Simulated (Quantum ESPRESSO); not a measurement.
# Magnetic state of CrAgS2 from several starts, part 2 of 2

A self-consistent run ends on one state, which hangs on the start. Several orders of CrAgS2 are started in Quantum ESPRESSO and their energies compared.

Quantum ESPRESSO 7.5; LDA; plane waves with GBRV 1.5 LDA potentials, no spin-orbit coupling.

So far, absolute magnetization (μB): step 2 (start 1: ferro +) 3.22.

The database entry behind the starting cell differs from later determinations by our own check (c about 0.3 % short), so it need not match the best structure at ambient conditions.

## 3. Run 2, typed as antiferro q=(0,0,1/2) +−

The cell is doubled to 8 atoms to hold this order. The wavevector q is in fractions of the reciprocal vectors of the crystal's primitive cell, as the cells of these inputs are built from it; moments change sign between cells as cos(2π q·R).

pw.in reads:

```
&CONTROL
  calculation = 'scf'
  prefix = 'pwscf'
  outdir = './tmp'
  pseudo_dir = './pseudo'
  disk_io = 'nowf'
/
&SYSTEM
  ibrav = 0
  celldm(1) = 8
  nat = 8
  ntyp = 4
  ecutwfc = 40
  ecutrho = 280
  nbnd = 58
  occupations = 'smearing'
  smearing = 'fd'
  degauss = 0.00367493
  nspin = 2
  starting_magnetization(1) = 0.2143
  starting_magnetization(2) = -0.2143
  starting_magnetization(3) = 0
  starting_magnetization(4) = 0
/
&ELECTRONS
  conv_thr = 1.6d-08
  electron_maxstep = 150
  mixing_beta = 0.3
/
ATOMIC_SPECIES
Cr1    51.9961 cr_lda_v1.5.uspp.F.UPF
Cr2    51.9961 cr_lda_v1.5.uspp.F.UPF
Ag    107.8682 ag_lda_v1.4.uspp.F.UPF
S      32.0600 s_lda_v1.4.uspp.F.UPF
CELL_PARAMETERS alat
   0.4130705092666    0.2384863697119    1.6126450316025
  -0.4130705092666    0.2384863697119    1.6126450316025
   0.0000000000000   -0.9539454788947    3.2252900632050
ATOMIC_POSITIONS crystal
Cr1     0.0000000000    0.0000000000    0.0000000000
Cr2     0.0000000000    0.0000000000    0.5000000000
Ag      0.1560000000    0.1560000000    0.0780000000
Ag      0.1560000000    0.1560000000    0.5780000000
S       0.2713000000    0.2713000000    0.1356500000
S       0.2713000000    0.2713000000    0.6356500000
S       0.7341000000    0.7341000000    0.3670500000
S       0.7341000000    0.7341000000    0.8670500000
K_POINTS automatic
6 6 3 0 0 0
```

The run is started by

```console
OMP_NUM_THREADS=1 mpirun -n 4 pw.x -nk 4 -in pw.in > pw.out
```

The log of the run:

```text
[banner, memory and clock lines left out]
Program PWSCF v.7.5 starts

     Message from routine setup:
     using ibrav=0 with symmetry is DISCOURAGED, use correct ibrav instead

     bravais-lattice index     =            0
     lattice parameter (alat)  =       8.0000  a.u.
     unit-cell volume          =     976.0628 (a.u.)^3
     number of atoms/cell      =            8
     number of atomic types    =            4
     number of electrons       =        90.00
     number of Kohn-Sham states=           58
     kinetic-energy cutoff     =      40.0000  Ry
     charge density cutoff     =     280.0000  Ry
     scf convergence threshold =      1.6E-08
     mixing beta               =       0.3000
     number of iterations used =            8  plain     mixing
     Exchange-correlation=  SLA  PZ   NOGX NOGC
                           (   1   1   0   0   0   0   0)

     celldm(1)=   8.000000  celldm(2)=   0.000000  celldm(3)=   0.000000
     celldm(4)=   0.000000  celldm(5)=   0.000000  celldm(6)=   0.000000

     crystal axes: (cart. coord. in units of alat)
               a(1) = (   0.413071   0.238486   1.612645 )
               a(2) = (  -0.413071   0.238486   1.612645 )
               a(3) = (   0.000000  -0.953945   3.225290 )

     reciprocal axes: (cart. coord. in units 2 pi/alat)
               b(1) = (  1.210447  0.698852  0.206700 )
               b(2) = ( -1.210447  0.698852  0.206700 )
               b(3) = (  0.000000 -0.698852  0.103350 )

     PseudoPot. # 1 for Cr read from file:
     cr_lda_v1.5.uspp.F.UPF
     Pseudo is Ultrasoft + core correction, Zval = 14.0

     PseudoPot. # 2 for Cr read from file:
     cr_lda_v1.5.uspp.F.UPF
     Pseudo is Ultrasoft + core correction, Zval = 14.0

     PseudoPot. # 3 for Ag read from file:
     ag_lda_v1.4.uspp.F.UPF
     Pseudo is Ultrasoft + core correction, Zval = 19.0

     PseudoPot. # 4 for S  read from file:
     s_lda_v1.4.uspp.F.UPF
     Pseudo is Ultrasoft + core correction, Zval =  6.0

     atomic species   valence    mass     pseudopotential
     Cr1              14.00    51.99610     Cr( 1.00)
     Cr2              14.00    51.99610     Cr( 1.00)
     Ag               19.00   107.86820     Ag( 1.00)
     S                 6.00    32.06000     S ( 1.00)

     Starting magnetic structure
     atomic species   magnetization
     Cr1             0.214
     Cr2            -0.214
     Ag              0.000
     S               0.000

      2 Sym. Ops. (no inversion) found

   Cartesian axes

     site n.     atom                  positions (alat units)
         1        Cr1    tau(   1) = (   0.0000000   0.0000000   0.0000000  )
         2        Cr2    tau(   2) = (   0.0000000  -0.4769727   1.6126450  )
         3        Ag     tau(   3) = (  -0.0000000  -0.0000000   0.7547179  )
         4        Ag     tau(   4) = (  -0.0000000  -0.4769727   2.3673629  )
         5        S      tau(   5) = (   0.0000000  -0.0000000   1.3125318  )
         6        S      tau(   6) = (   0.0000000  -0.4769727   2.9251768  )
         7        S      tau(   7) = (   0.0000000  -0.0000000   3.5515282  )
         8        S      tau(   8) = (   0.0000000  -0.4769727   5.1641732  )

     number of k points=    34  Fermi-Dirac smearing, width (Ry)=  0.0037
                       cart. coord. in units 2pi/alat
        k(    1) = (   0.0000000   0.0000000   0.0000000), wk =   0.0092593
        k(    2) = (   0.0000000  -0.2329507   0.0344500), wk =   0.0185185
        k(    3) = (  -0.2017412   0.1164753   0.0344500), wk =   0.0370370
        k(    4) = (  -0.2017412  -0.1164753   0.0688999), wk =   0.0370370
        k(    5) = (  -0.2017412   0.3494260   0.0000000), wk =   0.0370370
        [... 29 further k-points ...]

     Dense  grid:    77257 G-vectors     FFT dimensions: (  72,  72, 144)

     Smooth grid:    33311 G-vectors     FFT dimensions: (  60,  60, 120)

     Check: negative core charge=   -0.000003
     Generating pointlists ...
     new r_m :   0.2325 (alat units)  1.8597 (a.u.) for type    1
     new r_m :   0.2325 (alat units)  1.8597 (a.u.) for type    2
     new r_m :   0.2301 (alat units)  1.8408 (a.u.) for type    3
     new r_m :   0.2301 (alat units)  1.8408 (a.u.) for type    4

     Initial potential from superposition of free atoms

     starting charge      86.9998, renormalised to      90.0000

     negative rho (up, down):  6.478E-04 6.478E-04
     Starting wfcs are   62 randomized atomic wfcs

     Self-consistent Calculation

     iteration #  1     ecut=    40.00 Ry     beta= 0.30
     Davidson diagonalization with overlap
     ethr =  1.00E-02,  avg # of iterations =  5.7

     negative rho (up, down):  6.133E-06 6.159E-06

     total energy              =    -985.04501479 Ry
     estimated scf accuracy    <     120.93418712 Ry

     total magnetization       =    -0.00 Bohr mag/cell
     absolute magnetization    =     1.16 Bohr mag/cell

     iteration #  2     ecut=    40.00 Ry     beta= 0.30
     Davidson diagonalization with overlap
     ethr =  1.00E-02,  avg # of iterations =  5.0

     negative rho (up, down):  1.197E-04 1.197E-04

     total energy              =   -1033.22704290 Ry
     estimated scf accuracy    <     213.73602986 Ry

     total magnetization       =    -0.00 Bohr mag/cell
     absolute magnetization    =     0.21 Bohr mag/cell

     [... further iterations left out ...]

     iteration # 22     ecut=    40.00 Ry     beta= 0.30
     Davidson diagonalization with overlap
     ethr =  2.06E-10,  avg # of iterations =  4.1

     negative rho (up, down):  2.691E-03 2.691E-03

     total energy              =   -1038.97099878 Ry
     estimated scf accuracy    <       0.00000006 Ry

     total magnetization       =     0.00 Bohr mag/cell
     absolute magnetization    =     6.14 Bohr mag/cell

     iteration # 23     ecut=    40.00 Ry     beta= 0.30
     Davidson diagonalization with overlap
     ethr =  6.70E-11,  avg # of iterations =  2.4

     negative rho (up, down):  2.691E-03 2.691E-03

     Magnetic moment per site  (integrated on atomic sphere of radius R)
     atom   1 (R=0.232)  charge= 11.8657  magn=  2.5227
     atom   2 (R=0.232)  charge= 11.8658  magn= -2.5226
     atom   3 (R=0.230)  charge= 16.3911  magn=  0.0038
     atom   4 (R=0.230)  charge= 16.3911  magn= -0.0038
     atom   5 (R=0.230)  charge=  3.9979  magn= -0.0197
     atom   6 (R=0.230)  charge=  3.9979  magn=  0.0197
     atom   7 (R=0.230)  charge=  3.9676  magn=  0.0111
     atom   8 (R=0.230)  charge=  3.9676  magn= -0.0112

     End of self-consistent calculation

     [... lines left out ...]
     the Fermi energy is    10.2826 ev

!    total energy              =   -1038.97099880 Ry
     estimated scf accuracy    <          8.3E-09 Ry
     smearing contrib. (-TS)   =      -0.00001860 Ry
     internal energy E=F+TS    =   -1038.97098021 Ry

     The total energy is F=E-TS. E is the sum of the following terms:
     one-electron contribution =    -568.74598787 Ry
     hartree contribution      =     316.54286940 Ry
     xc contribution           =    -135.32908242 Ry
     ewald contribution        =    -651.43877931 Ry

     total magnetization       =     0.00 Bohr mag/cell
     absolute magnetization    =     6.14 Bohr mag/cell

     convergence has been achieved in  23 iterations
```

The job ended after 7.9 min (4 MPI ranks of Arm Neoverse V2, shared host; peak memory 1.2 GiB; 31 min of CPU time).

Spin moment in the atom's sphere by atom:

| atom | spin moment in the atom's sphere (μB) |
| --- | --- |
| Cr1 | 2.52 |
| Cr2 | -2.52 |
| Ag3 | 0.00 |
| Ag4 | 0.00 |
| S5 | -0.02 |
| S6 | 0.02 |
| S7 | 0.01 |
| S8 | -0.01 |

Read from the output:

| Property | Result |
| --- | --- |
| smearing term TS | 2.53e-4 eV |
| magnetization | 0 μB |
| absolute magnetization | 6.141 μB |
| final state | antiferromagnetic |

## 4. Start 3: no spin polarisation

pw.in reads:

```
&CONTROL
  calculation = 'scf'
  prefix = 'pwscf'
  outdir = './tmp'
  pseudo_dir = './pseudo'
  disk_io = 'nowf'
/
&SYSTEM
  ibrav = 0
  celldm(1) = 8
  nat = 4
  ntyp = 3
  ecutwfc = 40
  ecutrho = 280
  nbnd = 31
  occupations = 'smearing'
  smearing = 'fd'
  degauss = 0.00367493
/
&ELECTRONS
  conv_thr = 8d-09
  electron_maxstep = 150
  mixing_beta = 0.3
/
ATOMIC_SPECIES
Cr     51.9961 cr_lda_v1.5.uspp.F.UPF
Ag    107.8682 ag_lda_v1.4.uspp.F.UPF
S      32.0600 s_lda_v1.4.uspp.F.UPF
CELL_PARAMETERS alat
   0.4130705092666    0.2384863697119    1.6126450316025
  -0.4130705092666    0.2384863697119    1.6126450316025
   0.0000000000000   -0.4769727394473    1.6126450316025
ATOMIC_POSITIONS crystal
Cr      0.0000000000    0.0000000000    0.0000000000
Ag      0.1560000000    0.1560000000    0.1560000000
S       0.2713000000    0.2713000000    0.2713000000
S       0.7341000000    0.7341000000    0.7341000000
K_POINTS automatic
6 6 6 0 0 0
```

The log of the run:

```text
     [... lines left out ...]
Program PWSCF v.7.5 starts
     [... lines left out ...]
     number of atoms/cell      =            4
     [... lines left out ...]
     number of electrons       =        45.00
     number of Kohn-Sham states=           31
     kinetic-energy cutoff     =      40.0000  Ry
     charge density cutoff     =     280.0000  Ry
     scf convergence threshold =      8.0E-09
     [... lines left out ...]
      6 Sym. Ops. (no inversion) found
     [... lines left out ...]
     number of k points=    32  Fermi-Dirac smearing, width (Ry)=  0.0037
     [... lines left out ...]
     iteration # 18     ecut=    40.00 Ry     beta= 0.30
     [... lines left out ...]
     the Fermi energy is    10.3237 ev
!    total energy              =    -519.42712724 Ry
     estimated scf accuracy    <          2.6E-09 Ry
     smearing contrib. (-TS)   =      -0.00438778 Ry
     [... lines left out ...]
     convergence has been achieved in  18 iterations
```

Wall time 44 s (4 MPI ranks); peak memory 0.45 GiB.

Read from the output:

```
smearing term TS : 0.05970 eV
final state      : non-magnetic (no spin polarisation)
```

## 5. Ranking

An order is kept where moments of 0.15 μB or more survive with the typed signs; meshes match where a doubled cell samples the same k points as the first cell.

Orders:

| start | final state | typed order kept | energy over the lowest (meV a seeded atom) | largest site moment (μB) | net moment (μB a cell of the first run) | mesh matched | CPU time (s) |
| --- | --- | --- | --- | --- | --- | --- | --- |
| ferro + | ferromagnetic | yes | 3.774 | 2.648 | 2.998 | yes | 370.8 |
| antiferro q=(0,0,1/2) +- | antiferromagnetic | yes | 0 | 2.523 | 0 | yes | 1889 |
| no spin polarisation | non-magnetic | - | 794.2 | 0 | 0 | yes | 177.1 |

## 6. What came out

| Item | Value |
| --- | --- |
| lowest state found | antiferromagnetic (from antiferro q=(0,0,1/2) +-) |
| largest site moment | 2.52 μB |
| next state with moments | ferromagnetic, 3.77 meV a seeded atom higher |
| state without moments | 794 meV a seeded atom higher |

In words: Forming the moments gains more than four times the spread of the orders, as local moments do. This is the lowest of 3 collinear or spinless starts, no proof of the ground state. No Hubbard term acts here. In such compounds local and semilocal functionals without one often delocalise the d electrons, and can shrink or lose moments and miss the size, sign and order of the couplings.

[Logs and program files are shortened in this print: banners, set-up blocks, solver, clock and traceback lines can be left out without a mark of their own.]

[Logs are printed without paths, hosts, clocks, repeated set-up lines and the standing remarks that a program may print on its own settings, such as how far it seeks lower states.]

[Hosts, paths, dates, database ids (printed as entryN), source tags and the programs' standing remarks are cut or masked in the printed files.]

[Where a cell is said to come from a database of computed structures, the database is the Materials Project.]
